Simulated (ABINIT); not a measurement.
# Quasiparticle renormalisation factor of NaI from its valence density and dielectric constant

Sodium iodide, the host crystal of a common scintillator, has a wide direct gap that density-functional theory puts too low. The GW method corrects each band energy, and in its linearised form the correction is multiplied by a factor $Z$:

$$E = \varepsilon + Z\,[\Sigma(\varepsilon) - v_{xc}],\qquad Z = \frac{1}{1-\Sigma'},\qquad \Sigma' = \left.\frac{\partial\Sigma}{\partial E}\right|_{\varepsilon}.$$

$Z$ is also the share of a photoemission line that stays in the main peak. Can it be had from the valence density and $\varepsilon_\infty$ alone? The first attempt below goes wrong at one step; the error is left standing until a check exposes it, and is then put right.

## One pole for the screening

At each wavenumber $q$ the whole response of the valence electrons is placed in a single excitation:

$$\varepsilon^{-1}(q,\omega)-1=\frac{\omega_p^2}{\omega^2-\tilde\omega_q^2},\qquad \tilde\omega_q=\frac{\omega_p}{\sqrt{1-1/\varepsilon(q)}}.$$

The numerator gives the correct high-frequency limit, and setting $\omega=0$ fixes $\tilde\omega_q$. The static function is modelled by

$$\varepsilon(q) = 1 + \left[\frac{1}{\varepsilon_\infty - 1} + \frac{q^2}{q_{TF}^2} + \left(\frac{\hbar^2q^2/2m_0}{\hbar\omega_p}\right)^2\right]^{-1},$$

which tends to $\varepsilon_\infty$ at small $q$ and to the free-electron response at large $q$.

With this interaction the correlation part of $\Sigma$ has poles at $\varepsilon'\pm\hbar\tilde\omega_q$, where $\varepsilon'$ is the energy of an intermediate state. Their weight is $v(q)(1-1/\varepsilon)\hbar\tilde\omega_q/2$, with $v(q)$ the bare Coulomb interaction. The derivative of a pole $1/(E-E_0)$ is $-1/(E-E_0)^2$, so filled and empty intermediate states both contribute a negative slope. Two approximations finish the sum: $|\varepsilon'-\varepsilon|$ is replaced by the free recoil energy $\hbar^2q^2/2m_0$, and the states are then summed by closure. The factor $q^2$ of the volume element cancels that in $v(q)$, leaving

$$-\Sigma'=\frac{2}{\pi}\frac{e^2}{4\pi\varepsilon_0}\int_0^\infty f(q)\,dq,\qquad f(q)=\frac{(1-1/\varepsilon)\,\hbar\tilde\omega_q}{2\,(\hbar\tilde\omega_q+\hbar^2q^2/2m_0)^2}.$$

## The numbers

The cell is the measured one. Starting structures of one or more of the runs came from the Crystallography Open Database. The dielectric constant is computed.

| quantity | symbol | value | unit | origin |
| --- | --- | --- | --- | --- |
| volume of the cell | $V$ | 67.8 | Å³ | from the cell |
| valence electrons in the cell: 1 Na × 1 + 1 I × 7 | $N$ | 8 | – | counted from the periodic table |
| origin of the cell | $\text{cell}$ | measured (diffraction) | – | structure |
| k-point mesh of the calculation | $\mathbf{k}$ | 4×4×4 | – | setting of the run |
| RPA dielectric constant with local fields on the mesh of the run | $\varepsilon_\infty$ | 3.234 | – | computed [1] |
| Kohn-Sham gap on the mesh | $E_g$ | 3.639 | eV | computed [2] |
| frequency treatment of the reference | $\omega$ | contour deformation | – | setting of the run |

[1] Computed: ABINIT 10.8.3, RPA screening on PBE, plane waves, norm-conserving pseudopotentials.

[2] Computed: ABINIT 10.8.3, G0W0 on PBE, plane waves, norm-conserving pseudopotentials.

Constants: $\hbar^2/2m_0$ = 3.81 eV Å²; $e^2/4\pi\varepsilon_0$ = 14.4 eV Å; $a_B$ = 0.52918 Å.

The valence density is

$$n=\frac{N}{V}=\frac{8}{67.80\ \text{Å}^3}=0.1180\ \text{Å}^{-3}.$$

The free-electron plasma energy follows:

$$\hbar\omega_p=\sqrt{8\pi n\,\frac{e^2}{4\pi\varepsilon_0}\,\frac{\hbar^2}{2m_0}}=\sqrt{2.966\times14.400\times3.8100}\ \text{eV}=12.76\ \text{eV}.$$

Here Å$^{-3}$ times eV Å times eV Å$^2$ leaves eV$^2$ under the root. The Thomas-Fermi wavenumber is

$$q_{TF}=\sqrt{\frac{4\,(3\pi^2n)^{1/3}}{\pi a_B}}=\sqrt{\frac{4\times3.494^{1/3}}{1.662}}\ \text{Å}^{-1}=1.911\ \text{Å}^{-1}.$$

The integral is taken by the midpoint rule, with intervals of 0.5 Å$^{-1}$ and $f$ evaluated at their centres.

model screening and integrand at the centres of intervals of 0.5 1/Å (from the model's formulas):

| q (1/Å) | 1/ε | ħω̃ (eV) | recoil (eV) | integrand (1/eV) |
| --- | --- | --- | --- | --- |
| 0.25 | 0.317 | 15.4 | 0.238 | 0.0215 |
| 0.75 | 0.386 | 16.3 | 2.14 | 0.0147 |
| 1.25 | 0.522 | 18.5 | 5.95 | 0.00740 |
| 1.75 | 0.680 | 22.6 | 11.7 | 0.00308 |
| 2.25 | 0.805 | 28.9 | 19.3 | 0.00121 |
| 2.75 | 0.884 | 37.5 | 28.8 | 4.95×10⁻⁴ |
| 3.25 | 0.930 | 48.2 | 40.2 | 2.16×10⁻⁴ |
| 3.75 | 0.956 | 60.8 | 53.6 | 1.02×10⁻⁴ |
| 4.25 | 0.972 | 76.3 | 68.8 | 5.07×10⁻⁵ |

The first row, for instance, comes from

$$\varepsilon=1+\left[\frac{1}{3.234-1}+\frac{0.25^2}{1.911^2}+\left(\frac{0.238}{12.76}\right)^2\right]^{-1},\qquad \frac1\varepsilon=0.317,$$

$$f=\frac{(1-0.317)\times15.4}{2\,(15.4+0.238)^2}\ \text{eV}^{-1}=0.0215\ \text{eV}^{-1}.$$

The last column adds up to $\sum f=0.0487$ eV$^{-1}$; adding the rounded entries can change the final digit by one. The part beyond the last row is negligible. Multiplying by the interval and the prefactor gives the size of the slope:

$$\frac{2\times14.400}{\pi}\times0.0487\times0.5=0.223.$$

With the slope put into $Z=1/(1-\Sigma')$,

$$Z=\frac{1}{1-0.223}=1.29.$$

## More than the whole

This would make the GW correction larger than the bare difference $\Sigma-v_{xc}$. It would also put more weight in the main peak than the entire spectrum of that state contains. The spectral function is nowhere negative and integrates to one, so $Z$ cannot exceed one.

The fault is a sign. The integral gives $-\Sigma'$, not $\Sigma'$: every pole contributes a negative slope, so $\Sigma'=-0.223$. The denominator must grow:

$$Z=\frac{1}{1-(-0.223)}=\frac{1}{1+0.223}=0.818.$$

A little under a fifth of the weight now leaves the main peak. For a valence state, part of it goes into a plasmon satellite below the peak. The distance is roughly the energy of the long-wave excitation,

$$\hbar\tilde\omega_0=\frac{\hbar\omega_p}{\sqrt{1-1/\varepsilon_\infty}}=\frac{12.76\ \text{eV}}{\sqrt{1-1/3.234}}=15.4\ \text{eV}.$$

## Against a full G₀W₀ calculation

The reference is itself computed: G₀W₀ on PBE, with the full frequency dependence of the screening. The size of its slope at each edge follows from $1/Z-1$.

| quantity | estimate | reference | unit | estimate less reference |
| --- | --- | --- | --- | --- |
| Z, against G₀W₀ at the valence-band top | 0.818 | 0.791 (a) | – | +0.027 (+3.4 %) |
| Z, against the conduction-band bottom | 0.818 | 0.834 (a) | – | −0.016 (−1.9 %) |
| slope, against the mean of the two edges | 0.223 | 0.232 (a) | – | −0.0090 (−3.9 %) |

(a) Full calculation, as in [2].

The estimate falls between the two band edges. It is too high for the valence top and too low for the conduction bottom, while the edges themselves differ by 0.043. A homogeneous model has only one $Z$ to give and cannot produce this difference. Its order can be argued from the bands. The valence top belongs to a narrow iodine p band, where scattering within the band costs less than the free recoil; smaller denominators mean a steeper slope and a lower $Z$. The conduction bottom belongs to a broad band, for which free recoil is a better guess.

The single pole also has an error of known sign. Suppose the response at one $q$ is spread over several energies $\omega_i$, with shares that add up to one. The static limit fixes the mean of $\omega_i^{-2}$, whereas the slope, recoil aside, follows the mean of $\omega_i^{-3}$. For a fixed first mean, the second is smallest when all the strength sits at one energy. The model therefore tends to make the slope too small and $Z$ too near one. In NaI the spread is wide: transitions begin near the Kohn-Sham gap of 3.639 eV, far below the pole at 15.4 eV. The slope does fall below the mean of the two edges, but by so little that other errors may be cancelling part of this one. One candidate is the free recoil at small $q$: it is less than the gap, so intermediate states on the far side of the gap get too small a denominator and add too much to the slope.

For NaI the model thus gives $Z$ near the gap to within about 0.03, and a GW correction scaled with it is off by a few per cent of itself. It can't tell an electron from a hole.

## Sensitivity to the inputs

The volume is measured, but the electron count rests on a choice. The full calculation also treats the outermost core shell of sodium as valence. Those electrons respond at much higher energies; counting them in the single pole would raise $\hbar\omega_p$ and lower the slope, so they are left out here.

With the count settled, the remaining doubtful input is $\varepsilon_\infty$. At small $q$, where most of the integral lies,

$$f\to\frac{(1-1/\varepsilon_\infty)^{3/2}}{2\hbar\omega_p},\qquad \frac{d\ln f}{d\ln\varepsilon_\infty}=\frac{3/2}{\varepsilon_\infty-1}\approx0.7.$$

At larger $q$ the dependence is weaker, because the other terms of $\varepsilon(q)$ take over. If $\varepsilon_\infty$ is wrong by 10 %, a plausible error for this level of theory, the slope changes by at most 7 % and $Z$ by about 1 % in the opposite direction. That is less than the difference between the band edges, so a better dielectric constant alone would not make the model much more accurate.

Measured cost of this study's runs, whether or not they are used above (ABINIT, PBE, NaI, 2 atoms, cutoff 38 Ha), all on 4 MPI ranks of Intel Xeon Platinum 8375C at 2.90GHz (Ice Lake), shared host:

| run | k-mesh | bands | screening cutoff | frequencies | wall time |
| --- | --- | --- | --- | --- | --- |
| SCF | 6×6×6 | – | – | – | 9.8 s |
| states at fixed density | 4×4×4 | 177 | – | – | 73 s |
| screening | 4×4×4 | 70 | 4.2 Ha | plasmon pole | 13 s |
| screening | 4×4×4 | 70 | 4.2 Ha | – | 34 s |
| G0W0 self-energy | 4×4×4 | 70 | 4.2 Ha | contour deformation | 6.6 s |

Each time is that of one step. Some steps read the files of earlier runs, which need not all be listed here.
